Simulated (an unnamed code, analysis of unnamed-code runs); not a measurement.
# V_O (0) in a 72-atom cell of SiO2 (P3_121)

One charge state (0) of a vacancy in SiO2 (P3_121), run in a cell of 72 host atoms with 1 O taken out.

Calculated with the unnamed code; plane-wave PAW DFT, PBE; relaxation and single points of a defect supercell.

**1. The starting structure**

The cell holds 71 atoms: 24 Si and 47 O. Its edges and angles: a = 10.042 Å, b = 10.042 Å, c = 11.019 Å, α = 90.0°, β = 90.0°, γ = 120.0°. It derives from SiO2 (space group P3_121). Nearest the centre at fractional (0.293, 0.421, 0.564): Si10 at 1.63 Å, Si29 at 1.63 Å, O9 at 2.63 Å, O34 at 2.65 Å, O33 at 2.65 Å, O15 at 2.65 Å, O4 at 2.68 Å, O14 at 2.68 Å.

Screening for the image-charge correction: ε∞ = (2.49, 2.49, 2.52), ε0 = (4.64, 4.64, 4.86), computed on the host (DFPT, PBEsol, on the r2SCAN cell), and a cell off the functional's own equilibrium shifts the ionic part.

The cell's shortest repeat is 10.0 Å.

**2. Geometry, PBE**

Each atom starts 0.05 Å or so off its site in a random direction. Forces are taken at the zone centre alone.

Contents of q0.relax_smeared/input.yaml:

```yaml
crystal:
  lattice:
    - [10.04161212, 0.0, 0.0]
    - [-5.02080606, 8.69629119, 0.0]
    - [0.0, 0.0, 11.01850023]
  atoms:
    - { symbol: Si, position: [0.26176461, 0.26176461, 0.0] }
    - { symbol: Si, position: [0.0, 0.23823539, 0.33333333] }
    - { symbol: Si, position: [0.23823539, 0.0, 0.16666667] }
    - { symbol: O, position: [0.1279374, 0.20722399, 0.39723509] }
    - { symbol: O, position: [0.29277601, 0.42071341, 0.06390176] }
    - { symbol: O, position: [0.07928659, 0.3720626, 0.23056842] }
    - { symbol: O, position: [0.20722399, 0.1279374, 0.10276491] }
    - { symbol: O, position: [0.3720626, 0.07928659, 0.26943158] }
    - { symbol: O, position: [0.42071341, 0.29277601, 0.43609824] }
    - { symbol: Si, position: [0.26176461, 0.26176461, 0.5] }
    - { symbol: Si, position: [0.0, 0.23823539, 0.83333333] }
    - { symbol: Si, position: [0.23823539, 0.0, 0.66666667] }
    - { symbol: O, position: [0.1279374, 0.20722399, 0.89723509] }
    - { symbol: O, position: [0.07928659, 0.3720626, 0.73056842] }
    - { symbol: O, position: [0.20722399, 0.1279374, 0.60276491] }
    - { symbol: O, position: [0.3720626, 0.07928659, 0.76943158] }
    - { symbol: O, position: [0.42071341, 0.29277601, 0.93609824] }
    - { symbol: Si, position: [0.26176461, 0.76176461, 0.0] }
    - { symbol: Si, position: [0.0, 0.73823539, 0.33333333] }
    - { symbol: Si, position: [0.23823539, 0.5, 0.16666667] }
    - { symbol: O, position: [0.1279374, 0.70722399, 0.39723509] }
    - { symbol: O, position: [0.29277601, 0.92071341, 0.06390176] }
    - { symbol: O, position: [0.07928659, 0.8720626, 0.23056842] }
    - { symbol: O, position: [0.20722399, 0.6279374, 0.10276491] }
    - { symbol: O, position: [0.3720626, 0.57928659, 0.26943158] }
    - { symbol: O, position: [0.42071341, 0.79277601, 0.43609824] }
    - { symbol: Si, position: [0.26176461, 0.76176461, 0.5] }
    - { symbol: Si, position: [0.0, 0.73823539, 0.83333333] }
    - { symbol: Si, position: [0.23823539, 0.5, 0.66666667] }
    - { symbol: O, position: [0.1279374, 0.70722399, 0.89723509] }
    - { symbol: O, position: [0.29277601, 0.92071341, 0.56390176] }
    - { symbol: O, position: [0.07928659, 0.8720626, 0.73056842] }
    - { symbol: O, position: [0.20722399, 0.6279374, 0.60276491] }
    - { symbol: O, position: [0.3720626, 0.57928659, 0.76943158] }
    - { symbol: O, position: [0.42071341, 0.79277601, 0.93609824] }
    - { symbol: Si, position: [0.76176461, 0.26176461, 0.0] }
    - { symbol: Si, position: [0.5, 0.23823539, 0.33333333] }
    - { symbol: Si, position: [0.73823539, 0.0, 0.16666667] }
    - { symbol: O, position: [0.6279374, 0.20722399, 0.39723509] }
    - { symbol: O, position: [0.79277601, 0.42071341, 0.06390176] }
    - { symbol: O, position: [0.57928659, 0.3720626, 0.23056842] }
    - { symbol: O, position: [0.70722399, 0.1279374, 0.10276491] }
    - { symbol: O, position: [0.8720626, 0.07928659, 0.26943158] }
    - { symbol: O, position: [0.92071341, 0.29277601, 0.43609824] }
    - { symbol: Si, position: [0.76176461, 0.26176461, 0.5] }
    - { symbol: Si, position: [0.5, 0.23823539, 0.83333333] }
    - { symbol: Si, position: [0.73823539, 0.0, 0.66666667] }
    - { symbol: O, position: [0.6279374, 0.20722399, 0.89723509] }
    - { symbol: O, position: [0.79277601, 0.42071341, 0.56390176] }
    - { symbol: O, position: [0.57928659, 0.3720626, 0.73056842] }
    - { symbol: O, position: [0.70722399, 0.1279374, 0.60276491] }
    - { symbol: O, position: [0.8720626, 0.07928659, 0.76943158] }
    - { symbol: O, position: [0.92071341, 0.29277601, 0.93609824] }
    - { symbol: Si, position: [0.76176461, 0.76176461, 0.0] }
    - { symbol: Si, position: [0.5, 0.73823539, 0.33333333] }
    - { symbol: Si, position: [0.73823539, 0.5, 0.16666667] }
    - { symbol: O, position: [0.6279374, 0.70722399, 0.39723509] }
    - { symbol: O, position: [0.79277601, 0.92071341, 0.06390176] }
    - { symbol: O, position: [0.57928659, 0.8720626, 0.23056842] }
    - { symbol: O, position: [0.70722399, 0.6279374, 0.10276491] }
    - { symbol: O, position: [0.8720626, 0.57928659, 0.26943158] }
    - { symbol: O, position: [0.92071341, 0.79277601, 0.43609824] }
    - { symbol: Si, position: [0.76176461, 0.76176461, 0.5] }
    - { symbol: Si, position: [0.5, 0.73823539, 0.83333333] }
    - { symbol: Si, position: [0.73823539, 0.5, 0.66666667] }
    - { symbol: O, position: [0.6279374, 0.70722399, 0.89723509] }
    - { symbol: O, position: [0.79277601, 0.92071341, 0.56390176] }
    - { symbol: O, position: [0.57928659, 0.8720626, 0.73056842] }
    - { symbol: O, position: [0.70722399, 0.6279374, 0.60276491] }
    - { symbol: O, position: [0.8720626, 0.57928659, 0.76943158] }
    - { symbol: O, position: [0.92071341, 0.79277601, 0.93609824] }
  host:
    repeats: [2, 2, 2]
    atoms:
      - { symbol: Si, position: [0.52352922, 0.52352922, 0.0] }
      - { symbol: Si, position: [0.0, 0.47647078, 0.66666667] }
      # ... 7 more atoms of the perfect host
basis:
  ecutwfc: 420
  xc_grid: 2
hamiltonian:
  xc: pbe
  pseudopotentials: { kind: paw, paw: { folder: soft_1 } }
kpoints:
  mp_grid: { grid: [1, 1, 1] }
scf:
  occupations: { method: fermi_dirac, width: 0.01 }
  max_iter: 60
output:
  forces: true
  charged_corrections:
    epsilon: [2.49, 2.49, 2.52]
    static_epsilon: [4.64, 4.64, 4.86]
    defect_position: [0.292776, 0.420713, 0.563902]
relax:
  f_tol: 0.01
  max_steps: 80
  random_displacement: { amplitude: 0.05, seed: 6546 }
checkpoint:
  write: "../q0.relax_smeared.run"
  compress: false
  write_wavefunctions: true
  write_every: 100000
```

Launch:

```
$ dft run input.yaml --threads 4 --pin off --max-ram 11304MiB --backend cpu --events-out ev --progress --plain --runs-dir out
```

Numbers of over 12 decimals in the logs are rounded to 6 here.

The program printed:

```text
[... repeated set-up lines and file paths are left out, and long positions are rounded to six places ...]
Engine: dft, aarch64-unknown-linux-gnu
Pseudopotentials: kind: paw
Pseudopotential: Si, paw, valence charge 4, recommended cutoff 420 eV (normal), soft_1/Si.paw
Pseudopotential: O, paw, valence charge 6, recommended cutoff 420 eV (normal), soft_1/O.paw
Functional definition: PBE
  parameter kappa = 0.804
  parameter beta = 0.066725
  exchange = pbe_x(kappa = kappa, mu = beta*pi^2/3)
  correlation = pbe_c(beta = beta)
Crystal: 71 atoms, lattice volume = 962.188 Å³
Basis set: ecut = 420 eV, 18793 PW (Γ), exchange–correlation on 144×144×150 points (8 copies of the dense FFT grid, shifted against one another)
Bands: 260, of which v1, the nominal top of the filled ones, is band 189 counted from 1 (188 counted from 0)
Symmetry: 1 space group operations
k-points: 1
Non-local potential: Si, projectors of the file, l = 0: 2, l = 1: 2, l = 2: 1
Non-local potential: O, projectors of the file, l = 0: 2, l = 1: 2, l = 2: 1
PAW form: soft (Blöchl's): semilocal exchange-correlation on the pseudo side does not see the compensation charge
PAW one-centre angular grid: Si, 110 points (default); XC on 64 Gauss nodes
PAW one-centre angular grid: O, 110 points (default); XC on 64 Gauss nodes
Initial density: superposition of atomic densities (chi_scale 0.1, normalization cell, long waves kept (reshape's long-wave potential 0.19 eV rms))
Initial wavefunctions: pseudopotential atomic-orbital guess
Functional: x = pbe(κ = 0.804, μ = 0.219515), c = pbe(β = 0.066725)
SCF iter   1: F=—  HF=-42043.280208 eV  |F-HF|=—  |Δ(HF+E_count)|=         —  Δρ=1.27e-1  dr2=1.41e2  ethr=3.10e-3  ⟨swp⟩=6.0  Hψ=1156  notcnv=0  defer=37
preconditioner: auto → Resta (q_TF=auto, 2.335 Å⁻¹)  ε∞=2.7  [insulator: Δε(μ)=3.824 eV  Ē_g=17.657 eV  σ=0.010 eV  W_gap=1.00  n_scr=212 (ndim 8)  ℏωp=23.3 eV  f_vac=0.014  D(μ)=0.00/eV (n_scr^D=0)  ε∞_Penn≈2.7]
SCF iter   2: F=—  HF=-42004.984918 eV  |F-HF|=—  |Δ(HF+E_count)|=    3.83e1  Δρ=4.29e-2  dr2=7.45e0  ethr=3.10e-3  ⟨swp⟩=4.0  Hψ=624  notcnv=0  defer=67
SCF iter   3: F=—  HF=-42004.523290 eV  |F-HF|=—  |Δ(HF+E_count)|=   4.62e-1  Δρ=2.12e-2  dr2=2.40e0  ethr=1.97e-3  ⟨swp⟩=2.0  Hψ=303  notcnv=0  defer=67
SCF iter   4: F=—  HF=-42004.670117 eV  |F-HF|=—  |Δ(HF+E_count)|=   1.47e-1  Δρ=3.18e-3  dr2=7.59e-2  ethr=6.35e-4  ⟨swp⟩=4.0  Hψ=388  notcnv=0  defer=67
SCF iter   5: F=—  HF=-42004.680898 eV  |F-HF|=—  |Δ(HF+E_count)|=   1.08e-2  Δρ=1.28e-3  dr2=1.28e-2  ethr=2.01e-5  ⟨swp⟩=3.0  Hψ=462  notcnv=0  defer=67
SCF iter   6: F=—  HF=-42004.692605 eV  |F-HF|=—  |Δ(HF+E_count)|=   1.17e-2  Δρ=3.84e-4  dr2=1.29e-3  ethr=3.39e-6  ⟨swp⟩=2.0  Hψ=352  notcnv=0  defer=67
SCF iter   7: F=—  HF=-42004.693668 eV  |F-HF|=—  |Δ(HF+E_count)|=   1.06e-3  Δρ=1.83e-4  dr2=2.56e-4  ethr=3.41e-7  ⟨swp⟩=2.0  Hψ=386  notcnv=0  defer=67
SCF iter   8: F=—  HF=-42004.693716 eV  |F-HF|=—  |Δ(HF+E_count)|=   4.79e-5  Δρ=3.77e-5  dr2=1.30e-5  ethr=6.76e-8  ⟨swp⟩=2.0  Hψ=377  notcnv=0  defer=67
SCF iter   9: F=-42004.693739 eV  HF=-42004.693739 eV  |F-HF|=5.64e-7  |Δ(HF+E_count)|=   2.34e-5  Δρ=1.57e-5  dr2=1.75e-6  ethr=6.61e-10  ⟨swp⟩=5.0  Hψ=960  notcnv=0
SCF 1 converged in 9 iterations: F = -42004.693739 eV  dr2 = 1.75e-6
  greatest PAW one-centre occupation: 0.864 electrons in one spin orbital (limit 2), on the O atom at site 3 (counted from 0), in its partial waves of l = 0
relax step   1: F+E_penalty+E_count = -42004.69373874 eV  Δ(F+E_penalty+E_count) = +0.000e0 eV  max|allowed force component| = 3.653e0 eV/Å  Δτ_max = 0.0000 Å  (9 SCF iters, dr2 threshold 2.50e-6 eV, accepted)
[... the SCF cycles and remarks between the steps are left out from here to the last step ...]
relax step   2: F+E_penalty+E_count = -42006.68649053 eV  Δ(F+E_penalty+E_count) = -1.993e0 eV  max|allowed force component| = 2.192e0 eV/Å  Δτ_max = 0.1858 Å  (6 SCF iters, dr2 threshold 1.00e-4 eV, accepted)
relax step   3: F+E_penalty+E_count = -42007.74479678 eV  Δ(F+E_penalty+E_count) = -1.058e0 eV  max|allowed force component| = 6.220e-1 eV/Å  Δτ_max = 0.2000 Å  (6 SCF iters, dr2 threshold 1.00e-4 eV, accepted)
relax step   4: F+E_penalty+E_count = -42007.90495070 eV  Δ(F+E_penalty+E_count) = -1.602e-1 eV  max|allowed force component| = 1.772e-1 eV/Å  Δτ_max = 0.2000 Å  (7 SCF iters, dr2 threshold 3.12e-5 eV, accepted)
relax step   5: F+E_penalty+E_count = -42007.90193123 eV  Δ(F+E_penalty+E_count) = +3.019e-3 eV  max|allowed force component| = 5.135e-1 eV/Å  Δτ_max = 0.1330 Å  (7 SCF iters, dr2 threshold 2.53e-6 eV, rejected (line search))
relax step   6: F+E_penalty+E_count = -42007.92269788 eV  Δ(F+E_penalty+E_count) = -1.775e-2 eV  max|allowed force component| = 2.724e-2 eV/Å  Δτ_max = 0.0665 Å  (8 SCF iters, accepted)
relax step   7: F+E_penalty+E_count = -42007.92492623 eV  Δ(F+E_penalty+E_count) = -2.228e-3 eV  max|allowed force component| = 1.865e-2 eV/Å  Δτ_max = 0.0452 Å  (8 SCF iters, accepted)
relax step   8: F+E_penalty+E_count = -42007.92517969 eV  Δ(F+E_penalty+E_count) = -2.535e-4 eV  max|allowed force component| = 7.878e-3 eV/Å  Δτ_max = 0.0223 Å  (7 SCF iters, accepted)
SCF iter   1: F=—  HF=-42007.926230 eV  |F-HF|=—  |Δ(HF+E_count)|=         —  Δρ=4.90e-4  dr2=1.61e-3  ethr=4.23e-6  ⟨swp⟩=6.0  Hψ=725  notcnv=0  defer=67
SCF iter   2: F=—  HF=-42007.925854 eV  |F-HF|=—  |Δ(HF+E_count)|=   3.75e-4  Δρ=2.62e-4  dr2=4.55e-4  ethr=4.25e-7  ⟨swp⟩=2.0  Hψ=340  notcnv=0  defer=67
SCF iter   3: F=—  HF=-42007.925747 eV  |F-HF|=—  |Δ(HF+E_count)|=   1.07e-4  Δρ=6.72e-5  dr2=2.74e-5  ethr=1.20e-7  ⟨swp⟩=2.0  Hψ=345  notcnv=0  defer=67
SCF iter   4: F=—  HF=-42007.925197 eV  |F-HF|=—  |Δ(HF+E_count)|=   5.50e-4  Δρ=2.25e-5  dr2=2.64e-6  ethr=7.25e-9  ⟨swp⟩=2.0  Hψ=378  notcnv=0  defer=67
SCF iter   5: F=—  HF=-42007.925198 eV  |F-HF|=—  |Δ(HF+E_count)|=   6.10e-7  Δρ=6.21e-6  dr2=3.04e-7  ethr=6.98e-10  ⟨swp⟩=2.0  Hψ=286  notcnv=0  defer=67
SCF iter   6: F=-42007.925198 eV  HF=-42007.925198 eV  |F-HF|=1.55e-8  |Δ(HF+E_count)|=   1.25e-7  Δρ=2.48e-6  dr2=4.85e-8  ethr=2.65e-11  ⟨swp⟩=5.0  Hψ=824  notcnv=0
SCF 9 converged in 6 iterations: F = -42007.925198 eV  dr2 = 4.85e-8
relax step   9: F+E_penalty+E_count = -42007.92519818 eV  Δ(F+E_penalty+E_count) = -1.849e-5 eV  max|allowed force component| = 8.938e-3 eV/Å  Δτ_max = 0.0105 Å  (6 SCF iters, accepted)
NSCF: frozen V_eff on 1 k-points
the band table was solved once a step of the walk had ended and its energy, with any forces and stress, was formed, with the checks that follow a solve (1243 applications of the Hamiltonian). They found nothing against the state; [...]
SCF converged after 6 iterations
Free energy (F): -42007.925198 eV
Harris-Foulkes:  -42007.925198 eV  (|F-HF|=1.55e-8)
Internal energy: -42007.925198 eV  (E = F + TS)
E sigma→0 (E₀):  -42007.925198 eV
Fermi energy:    4.978014 eV
--- Per-component energies (eV) ---
  E_band       = -1825.316654
  E_kinetic    = 9129.057061
  E_local      = -24055.129470  (includes V_loc(G=0)·N_el)
  E_nonlocal   = 2979.875865
  E_hartree    = 8866.556661
  E_xc         = -4741.450792
  E_vxc        = -5469.414178  (∫ρ·V_xc dr)
  E_paw        = -19978.918721  (= ΣΔE_a)
  E_vpaw       = -2142.854482  (= ΣTr[D̂ρ^β])
  E_aug_tail   = 0.039239  (compensation charges beyond the density's cutoff)
  E_ewald      = -14207.955042
  E_smearing   = -0.000000  (= −TS)
  E_closure    = 0.000000  (closes the sum)
  Σ components = -42007.925198   (vs F -42007.925198, Δ=0.00e0)
--- Forces (eV/Å), atoms counted from 1 ---
  atom   1  Si     0.00079719     0.00103482     0.00046002
  atom   2  Si    -0.00123825    -0.00312129    -0.00475229
  [... 1 atom left out ...]
  atom   4  O     -0.00161641     0.00126512    -0.00004520
  [... 4 atoms left out ...]
  atom   9  O      0.00796146     0.00054056    -0.00710442
  atom  10  Si     0.00440374     0.00098718    -0.00313277
  [... 3 atoms left out ...]
  atom  14  O     -0.00308958    -0.00597794     0.00722353
  atom  15  O      0.00406856    -0.00893809     0.00719841
  [... 9 atoms left out ...]
  atom  25  O     -0.00144539    -0.00116687    -0.00139290
  atom  26  O      0.00055353     0.00035935     0.00021675
  [... 2 atoms left out ...]
  atom  29  Si    -0.00717108     0.00549614     0.00237712
  [... 3 atoms left out ...]
  atom  33  O     -0.00058862     0.00490837    -0.00342653
  atom  34  O      0.00127125     0.00174134     0.00099005
  [... 37 atoms left out ...]
  max |Σ_I F_I| component: 1.11e-5 eV/Å
--- Band table (eV) ---
  k-point 0: bands = ["-17.2936", "-16.8909", "-16.8808", "-16.8535", [... 252 left out ...] "13.3751", "13.4551", "13.4857", "13.5159"]
--- Relaxed structure (9 steps of the walk, 8 accepted, 0 SCFs on fresh bases) ---
  F+E_penalty+E_count = -42007.92519818 eV   max|allowed force component| = 8.938e-3 eV/Å
  atoms:
    - { symbol: Si, position: [0.258274, 0.255226, -0.000888] }
    - { symbol: Si, position: [-0.006213, 0.240886, 0.336464] }
    [... 1 atom left out ...]
    - { symbol: O, position: [0.109526, 0.219047, 0.425939] }
    [... 4 atoms left out ...]
    - { symbol: O, position: [0.406652, 0.320894, 0.430086] }
    - { symbol: Si, position: [0.257283, 0.277664, 0.517426] }
    [... 3 atoms left out ...]
    - { symbol: O, position: [0.084303, 0.364076, 0.722027] }
    - { symbol: O, position: [0.224438, 0.128171, 0.599588] }
    [... 9 atoms left out ...]
    - { symbol: O, position: [0.380800, 0.588770, 0.265653] }
    - { symbol: O, position: [0.423889, 0.807925, 0.425797] }
    [... 2 atoms left out ...]
    - { symbol: Si, position: [0.247400, 0.470067, 0.649728] }
    [... 3 atoms left out ...]
    - { symbol: O, position: [0.222819, 0.595143, 0.572169] }
    - { symbol: O, position: [0.381515, 0.565123, 0.752455] }
    [... 37 atoms left out ...]
```

The job ended after 52 s (4 threads of Arm Neoverse V1, shared host; peak memory 1 GiB).

Relaxation path:

```csv
step,energy less that of the first step (eV),largest force component (eV/Å)
1,0.0000,3.6534
2,-1.9928,2.1918
3,-3.0511,0.6220
4,-3.2112,0.1772
5,-3.2082,0.5135
6,-3.2290,0.0272
7,-3.2312,0.0186
8,-3.2314,0.0079
9,-3.2315,0.0089
```

Relaxation step 5 was tried and not accepted.

The atoms that moved most (Å, from the sites as typed, ahead of the random displacement, the mean shift of all atoms taken out):

```csv
atom,dx,dy,dz,length
O33,0.329,-0.280,-0.332,0.545
O4,-0.237,0.108,0.322,0.414
Si29,0.250,-0.256,-0.181,0.401
O39,-0.326,0.012,0.231,0.400
O9,-0.275,0.249,-0.061,0.376
O44,-0.288,-0.036,-0.207,0.356
O31,0.012,-0.270,0.176,0.323
O34,0.174,-0.118,-0.181,0.278
```

The largest force component ends at 0.0089 eV/Å, within the tolerance of 0.01 eV/Å. The energy fell by 3.23 eV, counted from the randomly displaced start.

The atoms nearest to the centre after the run:

```csv
atom,distance (Å)
Si29,1.254
Si10,1.393
O33,2.191
O9,2.373
O34,2.433
O4,2.464
O14,2.559
O15,2.691
```

Among the atoms that came to bonding distance: Si10–Si29 2.46 Å (from 3.12).

(Continued in part 2 of 2.)

[Logs are printed without paths, hosts, clocks, repeated set-up lines and the standing remarks that a program may print on its own settings, such as how far it seeks lower states.]

[Hosts, paths, dates, database ids (printed as entryN), source tags and the programs' standing remarks are cut or masked in the printed files.]

[A defect's name tells the site on which it was built; relaxed atoms can leave that site.]

[For some hosts the program warned that the k-mesh of the response run may be too coarse for force constants and the static dielectric constant; such warnings are not shown here.]
